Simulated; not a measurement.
# Magnetic state of MnGa2Se4 from several starts, part 2 of 2

Aim: find out whether MnGa2Se4 carries moments, and which collinear order costs least.

Plane-wave spin-polarised DFT; first run at PBEsol with U = 4 eV on Mn d; each input names its own settings.

So far. Step 2 (Run 1 (ferro +)): The run ends ferromagnetic, with moments up to 4.36 μB. Step 3 (Order 2, typed as antiferro q=(0,0,1/2) +−): The run ends antiferromagnetic, with moments up to 4.36 μB, 0.807 meV an atom below the first run in free energy.

In doubt: couplings from runs with rigid moments are approximate, which bears on exchange couplings and what follows from them.

## 4. Start 3: antiferro q=(0,1/2,0) +−

Level of this step: PBEsol with U = 4 eV on Mn d; plane-wave spin-polarised DFT, collinear, default PAW files, self-consistent single point.

A self-consistent run from these starting moments shows which magnetic state they lead to.

The shells start from the occupation matrices of the lowest run so far, in the hope that the orders share one orbital state.

The cell is doubled to 14 atoms to hold this order.

This run holds the same structure in another cell (b 6.998 → 13.996 Å, c 13.996 → 6.998 Å).

input.yaml

```yaml
crystal:
  lattice:
    - [-2.7337216273, 2.7337216273, 5.8334330866]
    - [5.4674432546, -5.4674432546, 11.6668661732]
    - [2.7337216273, 2.7337216273, -5.8334330866]
  atoms:
    - { symbol: Mn, position: [0.5, 0.25, 0.0], spin: 4.5 }
    - { symbol: Mn, position: [0.5, 0.75, 0.0], spin: -4.5 }
    - { symbol: Ga, position: [0.75, 0.125, 0.5] }
    - { symbol: Ga, position: [0.75, 0.625, 0.5] }
    - { symbol: Ga, position: [0.25, 0.375, 0.5] }
    - { symbol: Ga, position: [0.25, 0.875, 0.5] }
    - { symbol: Se, position: [0.35562149, 0.177810745, 0.46282322] }
    - { symbol: Se, position: [0.35562149, 0.677810745, 0.46282322] }
    - { symbol: Se, position: [0.89279828, 0.44639914, 0.53717678] }
    - { symbol: Se, position: [0.89279828, 0.94639914, 0.53717678] }
    - { symbol: Se, position: [0.10720172, 0.322189255, 0.0] }
    - { symbol: Se, position: [0.10720172, 0.822189255, 0.0] }
    - { symbol: Se, position: [0.64437851, 0.05360086, 0.0] }
    - { symbol: Se, position: [0.64437851, 0.55360086, 0.0] }
magnetization:
  spin_polarized: true
kpoints:
  mp_grid: { grid: [8, 4, 8] }
hamiltonian:
  xc: pbesol
  hubbard:
    occupation_matrices:
      a0_more:
        matrix:
          - [0.9963, 0.0, 0.0, 0.0, 0.0]
          - [0.0, 0.9916, 0.0, 0.0, 0.0]
          - [0.0, 0.0, 0.9916, 0.0, 0.0]
          - [0.0, 0.0, 0.0, 0.994, 0.0]
          - [0.0, 0.0, 0.0, 0.0, 0.9909]
      a0_less:
        matrix:
          - [0.0344, 0.0, 0.0, 0.0, 0.0001]
          - [0.0, 0.0935, 0.0001, 0.0, 0.0]
          - [0.0, 0.0001, 0.0935, 0.0, 0.0]
          - [0.0, 0.0, 0.0, 0.0188, 0.0]
          - [0.0001, 0.0, 0.0, 0.0, 0.0783]
    sites:
      - { site: 0, l: d, u_eff: 4.0, starting_ns: [{ spin: up, occupation_matrix: a0_more }, { spin: down, occupation_matrix: a0_less }] }
      - { site: 1, l: d, u_eff: 4.0, starting_ns: [{ spin: up, occupation_matrix: a0_less }, { spin: down, occupation_matrix: a0_more }] }
    projectors: ortho-atomic
scf:
  occupations: { method: fermi_dirac, width: 0.1 }
  lower_state_search: "off"
checkpoint:
  write: ground.run
  compress: false
  write_wavefunctions: false
  write_every: 100000
```

Command:

```
$ dft run input.yaml --threads 4 --pin off --max-ram 8192MiB --backend cpu --events-out ev --progress --plain --runs-dir out
```

Numbers of over 12 decimals in the logs are rounded to 6 here.

The program printed:

```text
[...]
Free energy (F): -66108.941286 eV
[...]
Internal energy: -66108.940736 eV  (E = F + TS)
E sigma→0 (E₀):  -66108.941011 eV
Entropy (-TS):   -0.000551 eV (-0.039 meV/atom)
Fermi energy:    7.390097 eV
[...]
--- Specified on-site occupations, and those of the state reported ---
  electrons in the specified blocks: 10.5658 specified, 10.5673 found
[...]
Occupation matrices written to <dir>
[key lines of the parts left out:]
SCF converged after 11 iterations
Magnetization: 0.0000 μB (105.0000 up, 105.0000 down)
```

Wall time 4.8 min (4 threads of Arm Neoverse V1, shared host); peak memory 6.9 GiB.

Site moment by atom:

| atom | site moment (μB) |
| --- | --- |
| Mn1 | 4.36 |
| Mn2 | -4.36 |
| Ga3 | 0.01 |
| Ga4 | -0.01 |
| Ga5 | 0.01 |
| Ga6 | -0.01 |
| Se7 | 0.00 |
| Se8 | 0.00 |
| Se9 | 0.00 |
| Se10 | 0.00 |
| Se11 | 0.00 |
| Se12 | 0.00 |
| Se13 | 0.00 |
| Se14 | 0.00 |

The run ends antiferromagnetic, with moments up to 4.36 μB, 0.518 meV an atom below the first run in free energy.

## 5. Start 4: ferro +

An open shell under U can end in several orbital states, so this order is run again from the occupation matrices of the lowest run so far.

input.yaml

```yaml
crystal:
  lattice:
    - [-2.7337216273, 2.7337216273, 5.8334330866]
    - [2.7337216273, -2.7337216273, 5.8334330866]
    - [2.7337216273, 2.7337216273, -5.8334330866]
  atoms:
    - { symbol: Mn, position: [0.5, 0.5, 0.0], spin: 4.5 }
    - { symbol: Ga, position: [0.75, 0.25, 0.5] }
    - { symbol: Ga, position: [0.25, 0.75, 0.5] }
    - { symbol: Se, position: [0.35562149, 0.35562149, 0.46282322] }
    - { symbol: Se, position: [0.89279828, 0.89279828, 0.53717678] }
    - { symbol: Se, position: [0.10720172, 0.64437851, 0.0] }
    - { symbol: Se, position: [0.64437851, 0.10720172, 0.0] }
magnetization:
  spin_polarized: true
kpoints:
  mp_grid: { grid: [8, 8, 8] }
hamiltonian:
  xc: pbesol
  hubbard:
    occupation_matrices:
      a0_more:
        matrix:
          - [0.9963, 0.0, 0.0, 0.0, 0.0]
          - [0.0, 0.9916, 0.0, 0.0, 0.0]
          - [0.0, 0.0, 0.9916, 0.0, 0.0]
          - [0.0, 0.0, 0.0, 0.994, 0.0]
          - [0.0, 0.0, 0.0, 0.0, 0.9909]
      a0_less:
        matrix:
          - [0.0344, 0.0, 0.0, 0.0, 0.0001]
          - [0.0, 0.0935, 0.0001, 0.0, 0.0]
          - [0.0, 0.0001, 0.0935, 0.0, 0.0]
          - [0.0, 0.0, 0.0, 0.0188, 0.0]
          - [0.0001, 0.0, 0.0, 0.0, 0.0783]
    sites:
      - { site: 0, l: d, u_eff: 4.0, starting_ns: [{ spin: up, occupation_matrix: a0_more }, { spin: down, occupation_matrix: a0_less }] }
    projectors: ortho-atomic
scf:
  occupations: { method: fermi_dirac, width: 0.1 }
  lower_state_search: "off"
checkpoint:
  write: ground.run
  compress: false
  write_wavefunctions: false
  write_every: 100000
```

The program printed:

```text
[...]
Crystal: 7 atoms, lattice volume = 174.378 Å³
Basis set: ecut = 420 eV, 3427 PW (Γ)
Bands: 66, of which v1, the nominal top of the filled ones, is band 53 counted from 1 (52 counted from 0)
Symmetry: 4 space group operations
k-points: 95 of 512 (time reversal used)
[...]
Starting moments: Σ|m| = 4.5 μB on 1 of 7 sites
[...]
Free energy (F): -33054.467017 eV
[...]
Internal energy: -33054.466486 eV  (E = F + TS)
E sigma→0 (E₀):  -33054.466751 eV
Entropy (-TS):   -0.000531 eV (-0.076 meV/atom)
Fermi energy:    7.441930 eV
[...]
--- Specified on-site occupations, and those of the state reported ---
  electrons in the specified blocks: 5.2829 specified, 5.2810 found
[...]
Occupation matrices written to <dir>
[key lines of the parts left out:]
SCF converged after 15 iterations
Magnetization: 4.9993 μB (54.9997 up, 50.0003 down)
```

Wall time 1.7 min (4 threads); peak memory 1.9 GiB; 6.6 min of CPU time.

The run ends ferromagnetic, with moments up to 4.36 μB.

It ends on the same state as the earlier run of this order.

## 6. The states side by side

Lowest of the starts tried; no proof of the ground state. Ranking, by row:

| typed order | final state | order kept | energy over the lowest (meV an atom) | energy (meV a magnetic atom) | largest moment (μB) | net moment (μB a cell) | atoms |
| --- | --- | --- | --- | --- | --- | --- | --- |
| antiferro q=(0,0,1/2) +- | antiferromagnetic | yes | 0 | 0 | 4.357 | 0 | 14 |
| antiferro q=(0,1/2,0) +- | antiferromagnetic | yes | 0.289 | 2.022 | 4.355 | 0 | 14 |
| ferro + | ferromagnetic | yes | 0.807 | 5.649 | 4.36 | 4.999 | 7 |

## 7. Do the couplings give these energies?

Couplings from a run on the lowest state (rigid moments), the nearest shells, then any above a tenth of the largest J:

| pair | distance (Å) | mean J (meV) | range within the shell (meV) |
| --- | --- | --- | --- |
| Mn–Mn | 5.47 | -0.352 | 0 |
| Mn–Mn | 7.00 | -0.389 | 0 |
| Mn–Mn | 7.73 | 0.0546 | 0 |
| Mn–Mn | 10.43 | -0.00916 | 0 |

With E = −Σ J e·e over ordered pairs, summed pair by pair out to 10.93 Å, the orders cost (meV a magnetic atom):

| typed order | self-consistent | from the couplings |
| --- | --- | --- |
| antiferro q=(0,0,1/2) +- | 0.0 | 0.0 |
| antiferro q=(0,1/2,0) +- | 2.0 | 1.9 |
| ferro + | 5.6 | 6.1 |

## 8. What came out

| Quantity | Value |
| --- | --- |
| lowest state found | antiferromagnetic (typed antiferro q=(0,0,1/2) +−) |
| largest site moment in that state | 4.36 μB |
| net moment a cell in that state | 0 μB |
| next state | antiferromagnetic, 2.02 meV a magnetic atom higher |

Of the runs that finished, the antiferromagnetic state from the start «antiferro q=(0,0,1/2) +−» lies lowest, with moments up to 4.36 μB, 2.0 meV a magnetic atom below the next, another antiferromagnetic state. The moments on Mn change by no more than 1 % between the orders, so they keep their size. A coupling run on the lowest state with moments reads a negative rotation (-0.54 meV a cell at q = (-0.50, -0.50, 0.00) of its cell, a point of a coarse mesh), so another order, collinear or not, may lie lower; for orders in the ranking the self-consistent energies outweigh this reading. The couplings rank the orders as the self-consistent runs do; the largest miss is 0.434 meV, on an order at 5.65 meV.

What this leaves open: Only 3 distinct end states were reached, which is no proof of the ground state: further patterns and wavevectors are not in the ranking. The cell is a computed entry of a database, at its computed volume; whether it is the phase that this substance takes at low temperature was not checked, so the results belong to this structure alone. The program's own search for lower states was off in the run that this rests on.

[Logs and program files are shortened in this print: banners, set-up blocks, solver, clock and traceback lines can be left out without a mark of their own.]

[Logs are printed without paths, hosts, clocks, repeated set-up lines and the standing remarks that a program may print on its own settings, such as how far it seeks lower states.]

[Hosts, paths, dates, database ids (printed as entryN), source tags and the programs' standing remarks are cut or masked in the printed files.]

[Where a cell is said to come from a database of computed structures, the database is the Materials Project.]
